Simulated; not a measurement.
# Ti9Se2 (Pbam): relaxation for a chemical potential

A reference phase for chemical potentials: Ti9Se2 (Pbam).

Program: an electronic-structure code. Level of theory: plane-wave PAW DFT, PBEsol; relaxation of a reference phase for chemical potentials; PAW set soft_1. Results are calculated unless marked as measured.

## 1. The structure

The structure is orthorhombic, space group Pbam (No. 55). The conventional cell has a = 6.801 Å, b = 15.405 Å, c = 3.480 Å, α = 90.00°, β = 90.00°, γ = 90.00°. Nearest to Ti lie 4 Se at 2.65 to 2.68 Å and 4 Ti at 2.96 to 2.97 Å. Ti has 2 Se at 2.64 to 2.77 Å and 5 Ti at 2.82 to 2.85 Å nearest. Nearest to Ti lie 2 Se at 2.61 Å and 8 Ti at 2.79 to 2.91 Å. Nearest to Ti lie 9 Ti at 2.71 to 2.96 Å and 1 Se at 2.72 Å. Nearest to Ti lie 10 Ti at 2.71 to 2.91 Å. Se has 9 Ti at 2.61 to 2.77 Å nearest. Farther neighbours and most contacts between anions are not listed.

## 2. Reference phase

Cell and atoms are relaxed together, until forces and stress fall under their thresholds.

Input file pbesol/input.yaml:

```yaml
crystal:
  lattice:
    - [6.8006038, 0.0, 0.0]
    - [0.0, 15.4046187, 0.0]
    - [0.0, 0.0, 3.4798452]
  atoms:
    - { symbol: Ti, position: [0.71948789, 0.70911584, 0.0] }
    - { symbol: Ti, position: [0.40361409, 0.63935954, 0.5] }
    - { symbol: Ti, position: [0.60956173, 0.92334567, 0.0] }
    - { symbol: Ti, position: [0.78051211, 0.20911584, 0.0] }
    - { symbol: Ti, position: [0.27752201, 0.94393907, 0.5] }
    - { symbol: Ti, position: [0.72247799, 0.05606093, 0.5] }
    - { symbol: Ti, position: [0.10956173, 0.57665433, 0.0] }
    - { symbol: Ti, position: [0.89043827, 0.42334567, 0.0] }
    - { symbol: Ti, position: [0.22247799, 0.44393907, 0.5] }
    - { symbol: Ti, position: [0.39043827, 0.07665433, 0.0] }
    - { symbol: Ti, position: [0.59638591, 0.36064046, 0.5] }
    - { symbol: Ti, position: [0.21948789, 0.79088416, 0.0] }
    - { symbol: Ti, position: [0.90361409, 0.86064046, 0.5] }
    - { symbol: Ti, position: [0.0, 0.0, 0.0] }
    - { symbol: Ti, position: [0.28051211, 0.29088416, 0.0] }
    - { symbol: Ti, position: [0.09638591, 0.13935954, 0.5] }
    - { symbol: Ti, position: [0.77752201, 0.55606093, 0.5] }
    - { symbol: Ti, position: [0.5, 0.5, 0.0] }
    - { symbol: Se, position: [0.51806817, 0.80324622, 0.5] }
    - { symbol: Se, position: [0.48193183, 0.19675378, 0.5] }
    - { symbol: Se, position: [0.01806817, 0.69675378, 0.5] }
    - { symbol: Se, position: [0.98193183, 0.30324622, 0.5] }
basis:
  ecutwfc: 420
  xc_grid: 2
hamiltonian:
  xc: pbesol
  pseudopotentials: { kind: paw, paw: { folder: soft_1 }, xc_functional: pbe }
kpoints:
  mp_grid: { grid: [6, 3, 11] }
scf:
  occupations: { method: fermi_dirac, width: 0.05 }
  max_iter: 150
output:
  forces: true
  stress: true
relax:
  f_tol: 0.01
  max_steps: 60
  cell: {}
checkpoint:
  write: "../pbesol.run"
  compress: false
  write_wavefunctions: false
  write_every: 100000
```

The run is started by

```console
$ dft run input.yaml --threads 4 --pin off --max-ram 6594MiB --backend cpu --events-out ev --progress --plain --runs-dir out
```

Numbers of over 12 decimals in the logs are rounded to 6 here.

What it wrote:

```text
[... repeated set-up lines and file paths are left out, and long positions are rounded to six places ...]
Engine: dft, aarch64-unknown-linux-gnu
Pseudopotentials: kind: paw
Pseudopotential: Ti, paw, valence charge 12, recommended cutoff 420 eV (normal), soft_1/Ti.paw
Pseudopotential: Se, paw, valence charge 16, recommended cutoff 420 eV (normal), soft_1/Se.paw
Functional definition: PBEsol
  exchange = pbesol_x
  correlation = pbesol_c
Crystal: 22 atoms, lattice volume = 364.551 Å³
Basis set: ecut = 420 eV, 7115 PW (Γ), exchange–correlation on 96×216×48 points (8 copies of the dense FFT grid, shifted against one another)
Bands: 168, of which v1, the nominal top of the filled ones, is band 140 counted from 1 (139 counted from 0)
Symmetry: 8 space group operations
Space group: Pbam (ITA 55), of the structure as read, at distance tolerance 7.1e-5 Å
k-points: 48 of 198
Non-local potential: Ti, projectors of the file, l = 0: 3, l = 1: 2, l = 2: 3, l = 3: 1
Non-local potential: Se, projectors of the file, l = 0: 2, l = 1: 2, l = 2: 3, l = 3: 1
PAW form: soft (Blöchl's): semilocal exchange-correlation on the pseudo side does not see the compensation charge
PAW frozen core: Ti, regenerated for the run's functional, and the local potential with it (the file was generated under x = pbe(κ = 0.804, μ = 0.219515), c = pbe(β = 0.066725))
PAW frozen core: Se, regenerated for the run's functional, and the local potential with it (the file was generated under x = pbe(κ = 0.804, μ = 0.219515), c = pbe(β = 0.066725))
PAW one-centre angular grid: Ti, 590 points (default); XC on 64 Gauss nodes
PAW one-centre angular grid: Se, 590 points (default); XC on 64 Gauss nodes
Initial density: superposition of atomic densities (chi_scale 0.1, normalization cell, long waves kept (reshape's long-wave potential 0.51 eV rms))
Initial wavefunctions: pseudopotential atomic-orbital guess
Functional: x = pbesol(κ = 0.804, μ = 0.123457), c = pbesol(β = 0.046)
SCF iter   1: F=—  HF=-66315.706268 eV  |F-HF|=—  |Δ(HF+E_count)|=         —  Δρ=2.11e-1  dr2=1.06e3  ethr=3.10e-3  ⟨swp⟩=7.2  Hψ=30190  notcnv=0  defer=3
preconditioner: auto → Kerker (q_TF=auto, 2.611 Å⁻¹)  [metal: Δε(μ)=0.004 eV  Ē_g=3.889 eV  σ=0.050 eV  W_gap=0.02  n_scr=110 (ndim 8)  ℏωp=19.1 eV  f_vac=0.000  D(μ)=23.88/eV (n_scr^D=248)]
SCF iter   2: F=—  HF=-66269.419119 eV  |F-HF|=—  |Δ(HF+E_count)|=    4.63e1  Δρ=1.10e-1  dr2=3.42e2  ethr=3.10e-3  ⟨swp⟩=5.4  Hψ=19363  notcnv=0  defer=213
SCF iter   3: F=—  HF=-66243.952456 eV  |F-HF|=—  |Δ(HF+E_count)|=    2.55e1  Δρ=8.25e-2  dr2=4.65e1  ethr=3.10e-3  ⟨swp⟩=12.5  Hψ=38697  notcnv=0  defer=244
SCF iter   4: F=—  HF=-66239.534432 eV  |F-HF|=—  |Δ(HF+E_count)|=    4.42e0  Δρ=2.68e-2  dr2=6.59e0  ethr=3.10e-3  ⟨swp⟩=10.8  Hψ=29475  notcnv=0  defer=153
SCF iter   5: F=—  HF=-66238.513408 eV  |F-HF|=—  |Δ(HF+E_count)|=    1.02e0  Δρ=1.84e-2  dr2=3.94e0  ethr=2.35e-3  ⟨swp⟩=4.3  Hψ=17355  notcnv=0  defer=255
SCF iter   6: F=—  HF=-66238.231427 eV  |F-HF|=—  |Δ(HF+E_count)|=   2.82e-1  Δρ=5.33e-3  dr2=3.07e-1  ethr=1.41e-3  ⟨swp⟩=5.3  Hψ=10643  notcnv=0  defer=252
SCF iter   7: F=—  HF=-66238.205344 eV  |F-HF|=—  |Δ(HF+E_count)|=   2.61e-2  Δρ=1.14e-3  dr2=6.53e-3  ethr=1.10e-4  ⟨swp⟩=5.9  Hψ=17472  notcnv=0  defer=214
SCF iter   8: F=—  HF=-66238.203991 eV  |F-HF|=—  |Δ(HF+E_count)|=   1.35e-3  Δρ=8.14e-4  dr2=4.97e-3  ethr=2.33e-6  ⟨swp⟩=3.4  Hψ=16121  notcnv=0  defer=190
SCF iter   9: F=—  HF=-66238.203510 eV  |F-HF|=—  |Δ(HF+E_count)|=   4.81e-4  Δρ=2.13e-4  dr2=3.06e-4  ethr=1.78e-6  ⟨swp⟩=2.2  Hψ=9186  notcnv=0  defer=181
SCF iter  10: F=—  HF=-66238.203465 eV  |F-HF|=—  |Δ(HF+E_count)|=   4.53e-5  Δρ=4.36e-5  dr2=1.04e-5  ethr=1.09e-7  ⟨swp⟩=2.1  Hψ=9668  notcnv=0  defer=177
SCF iter  11: F=—  HF=-66238.203821 eV  |F-HF|=—  |Δ(HF+E_count)|=   3.56e-4  Δρ=1.25e-5  dr2=9.48e-7  ethr=3.72e-9  ⟨swp⟩=2.2  Hψ=13443  notcnv=0  defer=177
SCF iter  12: F=-66238.203821 eV  HF=-66238.203821 eV  |F-HF|=4.35e-8  |Δ(HF+E_count)|=   2.30e-7  Δρ=3.27e-6  dr2=5.58e-8  ethr=3.57e-11  ⟨swp⟩=3.2  Hψ=31696  notcnv=0
SCF 1 converged in 12 iterations: F = -66238.203821 eV  dr2 = 5.58e-8
  greatest PAW one-centre occupation: 1.000 electrons in one spin orbital (limit 2), on the Se atom at site 19 (counted from 0), in its partial waves of l = 2
relax step   1: F+E_penalty+E_count = -66238.20382078 eV  Δ(F+E_penalty+E_count) = +0.000e0 eV  max|allowed force component| = 1.046e-1 eV/Å  Δτ_max = 0.0000 Å  P = -4.108 GPa  Ω = 364.551 Å³  (12 SCF iters, dr2 threshold 1.00e-7 eV, accepted)
[... the SCF cycles and remarks between the steps are left out from here to the last step ...]
relax step   2: F+E_penalty+E_count = -66238.25756325 eV  Δ(F+E_penalty+E_count) = -5.374e-2 eV  max|allowed force component| = 1.285e-1 eV/Å  Δτ_max = 0.0292 Å  P = +3.945 GPa  Ω = 342.475 Å³  energy of the carried Pulay correction = +4.799e-3 eV  (7 SCF iters, dr2 threshold 2.20e-6 eV, accepted)
relax step   3: F+E_penalty+E_count = -66238.38467408 eV  Δ(F+E_penalty+E_count) = -1.271e-1 eV  max|allowed force component| = 3.551e-2 eV/Å  Δτ_max = 0.0177 Å  P = -0.164 GPa  Ω = 352.788 Å³  energy of the carried Pulay correction = +2.520e-3 eV  (7 SCF iters, dr2 threshold 2.20e-6 eV, accepted)
relax step   4: F+E_penalty+E_count = -66238.38595382 eV  Δ(F+E_penalty+E_count) = -1.280e-3 eV  max|allowed force component| = 1.593e-2 eV/Å  Δτ_max = 0.0031 Å  P = -0.019 GPa  Ω = 352.361 Å³  energy of the carried Pulay correction = +2.613e-3 eV  (6 SCF iters, dr2 threshold 1.49e-7 eV, accepted)
relax step   5: F+E_penalty+E_count = -66238.38610912 eV  Δ(F+E_penalty+E_count) = -1.553e-4 eV  max|allowed force component| = 2.677e-3 eV/Å  Δτ_max = 0.0023 Å  P = +0.005 GPa  Ω = 352.287 Å³  energy of the carried Pulay correction = +2.629e-3 eV  (7 SCF iters, dr2 threshold 1.59e-8 eV, accepted)
Basis set: ecut = 420 eV, 6883 PW (Γ), exchange–correlation on 90×216×48 points (8 copies of the dense FFT grid, shifted against one another)
Initial wavefunctions: pseudopotential atomic-orbital guess (no wavefunctions were taken with the density)
iter 1 solved again at ethr=7.22e-7 eV; its pass at ethr=3.10e-3 eV (dr2=2.02e-3 eV) is discarded
SCF iter   1: F=—  HF=-66238.383027 eV  |F-HF|=—  |Δ(HF+E_count)|=         —  Δρ=2.94e-5  dr2=4.22e-7  ethr=7.22e-7  ⟨swp⟩=3.1  Hψ=47990  notcnv=0
eigensolver tolerance schedule: the retry pair's looser diagonalisation over-reported the residual by 4794.46 of it (diagonalisation noise at an unbounded share of the residual, at the tolerance the schedule requests for it); [...]
SCF iter   2: F=—  HF=-66238.383089 eV  |F-HF|=—  |Δ(HF+E_count)|=   6.22e-5  Δρ=1.71e-5  dr2=2.60e-7  ethr=1.51e-10  ⟨swp⟩=3.0  Hψ=18799  notcnv=0
SCF iter   3: F=—  HF=-66238.383089 eV  |F-HF|=—  |Δ(HF+E_count)|=   1.56e-7  Δρ=2.88e-6  dr2=1.31e-8  ethr=9.30e-11  ⟨swp⟩=2.0  Hψ=9647  notcnv=0
SCF iter   4: F=—  HF=-66238.383089 eV  |F-HF|=—  |Δ(HF+E_count)|=   2.60e-9  Δρ=6.00e-7  dr2=7.82e-10  ethr=4.66e-12  ⟨swp⟩=2.0  Hψ=13943  notcnv=0
SCF iter   5: F=—  HF=-66238.383089 eV  |F-HF|=—  |Δ(HF+E_count)|=  4.37e-11  Δρ=2.73e-7  dr2=3.16e-10  ethr=1.00e-12  ⟨swp⟩=2.0  Hψ=9024  notcnv=0
SCF iter   6: F=-66238.383089 eV  HF=-66238.383089 eV  |F-HF|=0.00e0  |Δ(HF+E_count)|=  1.16e-10  Δρ=5.81e-8  dr2=1.11e-11  ethr=1.00e-12  ⟨swp⟩=4.0  Hψ=26979  notcnv=0
SCF 6 converged in 6 iterations: F = -66238.383089 eV  dr2 = 1.11e-11
relax step   6: F+E_penalty+E_count = -66238.38308907 eV  Δ(F+E_penalty+E_count) = +3.020e-3 eV  max|allowed force component| = 2.715e-3 eV/Å  Δτ_max = 0.0000 Å  P = +0.015 GPa  Ω = 352.287 Å³  stress off target by 2.48e-2 GPa  SCF on the basis re-selected at this cell (its energy is not comparable with the rows above)  (6 SCF iters)
basis re-selected at this cell: Δ(F+E_penalty+E_count) = +3.020e-3 eV, ΔP = +0.010 GPa vs the last step (what re-selecting the basis moved, of the pressure what is left beyond the Pulay correction that the steps carried, after the strain that the cell walked [...]
SCF converged after 6 iterations
Free energy (F): -66238.383089 eV
Harris-Foulkes:  -66238.383089 eV  (|F-HF|=0.00e0)
Internal energy: -66238.191354 eV  (E = F + TS)
E sigma→0 (E₀):  -66238.287221 eV
Entropy (-TS):   -0.191735 eV (-8.715 meV/atom)
Fermi energy:    14.652678 eV
--- Per-component energies (eV) ---
  E_band       = -3766.629071
  E_kinetic    = 5536.710135
  E_local      = -24231.465512  (includes V_loc(G=0)·N_el)
  E_nonlocal   = -286.019823
  E_hartree    = 11047.630055
  E_xc         = -2428.062987
  E_vxc        = -2991.919382  (∫ρ·V_xc dr)
  E_paw        = -26662.414051  (= ΣΔE_a)
  E_vpaw       = -3889.191794  (= ΣTr[D̂ρ^β])
  E_aug_tail   = -0.002955  (compensation charges beyond the density's cutoff)
  E_ewald      = -29221.108944
  E_core_change = 6.542728  (= ΣΔE_core)
  E_smearing   = -0.191735  (= −TS)
  E_closure    = -0.000000  (closes the sum)
  Σ components = -66238.383089   (vs F -66238.383089, Δ=0.00e0)
--- Forces (eV/Å), atoms counted from 1 ---
  atom   1  Ti    -0.00035622    -0.00055870     0.00000000
  atom   2  Ti     0.00181736    -0.00000831     0.00000000
  atom   3  Ti     0.00103041     0.00269192     0.00000000
  atom   4  Ti     0.00035622    -0.00055870    -0.00000000
  atom   5  Ti    -0.00271478     0.00011798     0.00000000
  atom   6  Ti     0.00271478    -0.00011798    -0.00000000
  atom   7  Ti     0.00103041    -0.00269192     0.00000000
  atom   8  Ti    -0.00103041     0.00269192    -0.00000000
  atom   9  Ti     0.00271478     0.00011798    -0.00000000
  atom  10  Ti    -0.00103041    -0.00269192    -0.00000000
  atom  11  Ti    -0.00181736     0.00000831    -0.00000000
  atom  12  Ti    -0.00035622     0.00055870     0.00000000
  atom  13  Ti     0.00181736     0.00000831     0.00000000
  atom  14  Ti    -0.00000000     0.00000000     0.00000000
  atom  15  Ti     0.00035622     0.00055870     0.00000000
  atom  16  Ti    -0.00181736    -0.00000831    -0.00000000
  atom  17  Ti    -0.00271478    -0.00011798     0.00000000
  atom  18  Ti     0.00000000     0.00000000     0.00000000
  atom  19  Se     0.00066219    -0.00257788     0.00000000
  atom  20  Se    -0.00066219     0.00257788    -0.00000000
  atom  21  Se     0.00066219     0.00257788     0.00000000
  atom  22  Se    -0.00066219    -0.00257788    -0.00000000
  max |Σ_I F_I| component: 4.34e-19 eV/Å
--- Stress (GPa, compression-positive) ---
        0.020414      -0.000000       0.000000
       -0.000000       0.024810      -0.000000
        0.000000      -0.000000      -0.000739
  P = ⅓ Tr σ = 0.0148 GPa (0.148 kbar)
--- Relaxed structure (5 steps of the walk, 5 accepted, 1 SCFs on fresh bases) ---
  F+E_penalty+E_count = -66238.38308907 eV   max|allowed force component| = 2.715e-3 eV/Å   (the final SCF, on the basis selected at the relaxed cell)
  cell:  # Å, volume = 352.2869 Å³
    - [6.719191, 0, 0]
    - [0, 15.323656, 0]
    - [0, 0, 3.421504]
  atoms:
    - { symbol: Ti, position: [0.722428, 0.710756, 0.0] }
    - { symbol: Ti, position: [0.403356, 0.640329, 0.5] }
    - { symbol: Ti, position: [0.610415, 0.923022, 0] }
    - { symbol: Ti, position: [0.777572, 0.210756, 0] }
    - { symbol: Ti, position: [0.279195, 0.942803, 0.5] }
    - { symbol: Ti, position: [0.720805, 0.057197, 0.5] }
    - { symbol: Ti, position: [0.110415, 0.576978, 0] }
    - { symbol: Ti, position: [0.889585, 0.423022, 0] }
    - { symbol: Ti, position: [0.220805, 0.442803, 0.5] }
    - { symbol: Ti, position: [0.389585, 0.076978, 0.0] }
    - { symbol: Ti, position: [0.596644, 0.359671, 0.5] }
    - { symbol: Ti, position: [0.222428, 0.789244, 0.0] }
    - { symbol: Ti, position: [0.903356, 0.859671, 0.5] }
    - { symbol: Ti, position: [0, 0, 0.0] }
    - { symbol: Ti, position: [0.277572, 0.289244, 0] }
    - { symbol: Ti, position: [0.096644, 0.140329, 0.5] }
    - { symbol: Ti, position: [0.779195, 0.557197, 0.5] }
    - { symbol: Ti, position: [0.500000, 0.500000, 0] }
    - { symbol: Se, position: [0.519457, 0.803319, 0.5] }
    - { symbol: Se, position: [0.480543, 0.196681, 0.5] }
    - { symbol: Se, position: [0.019457, 0.696681, 0.5] }
    - { symbol: Se, position: [0.980543, 0.303319, 0.5] }
```

Elapsed: 8.5 min, on 4 threads of Arm Neoverse V1, shared host; peak memory 3 GiB; 33 min of CPU time.

Step by step:

| step | energy less that of the first step (eV) | largest force component (eV/Å) | pressure (GPa) | volume (Å³) |
| --- | --- | --- | --- | --- |
| 1 | 0.0000 | 0.1046 | -4.11 | 364.55 |
| 2 | -0.0537 | 0.1285 | 3.94 | 342.48 |
| 3 | -0.1809 | 0.0355 | -0.16 | 352.79 |
| 4 | -0.1821 | 0.0159 | -0.02 | 352.36 |
| 5 | -0.1823 | 0.0027 | 0.00 | 352.29 |
| 6* | -0.1793 | 0.0027 | 0.01 | 352.29 |

Relaxation steps marked * repeat the geometry before them on a plane-wave basis chosen anew for their cell, so energy and pressure can jump there.

The run keeps the 8 symmetry operations that it works with, so distortions that break them were not tested.

| conventional cell, symmetrised | before | after | change |
| --- | --- | --- | --- |
| a (Å) | 6.801 | 6.719 | -1.2 % |
| b (Å) | 15.405 | 15.324 | -0.5 % |
| c (Å) | 3.480 | 3.422 | -1.7 % |
| volume (Å³/atom) | 16.57 | 16.01 | -3.4 % |

The atoms that moved most (Å, as changes of fractional coordinates times the final cell):

| atom | dx | dy | dz | length |
| --- | --- | --- | --- | --- |
| Ti1 | 0.020 | 0.025 | 0.000 | 0.032 |
| Ti15 | -0.020 | -0.025 | 0.000 | 0.032 |
| Ti4 | -0.020 | 0.025 | 0.000 | 0.032 |
| Ti12 | 0.020 | -0.025 | 0.000 | 0.032 |
| Ti17 | 0.011 | 0.017 | 0.000 | 0.021 |
| Ti6 | -0.011 | 0.017 | 0.000 | 0.021 |
| Ti9 | -0.011 | -0.017 | 0.000 | 0.021 |
| Ti5 | 0.011 | -0.017 | 0.000 | 0.021 |

Final coordinates:

```xyz
22
Lattice="6.7192 0.0000 0.0000 0.0000 15.3237 0.0000 0.0000 0.0000 3.4215" Properties=species:S:1:pos:R:3 pbc="T T T"
Ti    4.8541   10.8914    0.0000
Ti    2.7102    9.8122    1.7108
Ti    4.1015   14.1441    0.0000
Ti    5.2247    3.2296    0.0000
Ti    1.8760   14.4472    1.7108
Ti    4.8432    0.8765    1.7108
Ti    0.7419    8.8414    0.0000
Ti    5.9773    6.4822    0.0000
Ti    1.4836    6.7854    1.7108
Ti    2.6177    1.1796    0.0000
Ti    4.0090    5.5115    1.7108
Ti    1.4945   12.0941    0.0000
Ti    6.0698   13.1733    1.7108
Ti    0.0000    0.0000    0.0000
Ti    1.8651    4.4323    0.0000
Ti    0.6494    2.1504    1.7108
Ti    5.2356    8.5383    1.7108
Ti    3.3596    7.6618    0.0000
Se    3.4903   12.3098    1.7108
Se    3.2289    3.0139    1.7108
Se    0.1307   10.6757    1.7108
Se    6.5885    4.6480    1.7108
```

Numbers from this step:

- energy per atom on the program's zero: -3010.8312 eV

The relaxation ends with a largest force component of 0.0027 eV/Å and a pressure of 0.01 GPa.

## 3. Summary of results

* formation energy from Ti (hcp) and Se (trigonal (grey) selenium): -0.510 eV/atom
* volume per atom, start and end: 16.57 and 16.01 Å³
* cell vectors at the end, lengths: 6.719, 15.324, 3.422 Å

The cell shrank by 3.4 % in volume. First to last step the energy falls by 0.179 eV, across changes of basis; the largest move, 0.032 Å, is that of Ti1 and 3 other atoms alike. The energy per atom is on the program's own zero and has a meaning only in differences between runs alike.

[Logs are printed without paths, hosts, clocks, repeated set-up lines and the standing remarks that a program may print on its own settings, such as how far it seeks lower states.]

[Elemental Th, Pa, Ac and Ra were run at their measured lattice, without relaxation.]

[Hosts, paths, dates, database ids (printed as entryN), source tags and the programs' standing remarks are cut or masked in the printed files.]
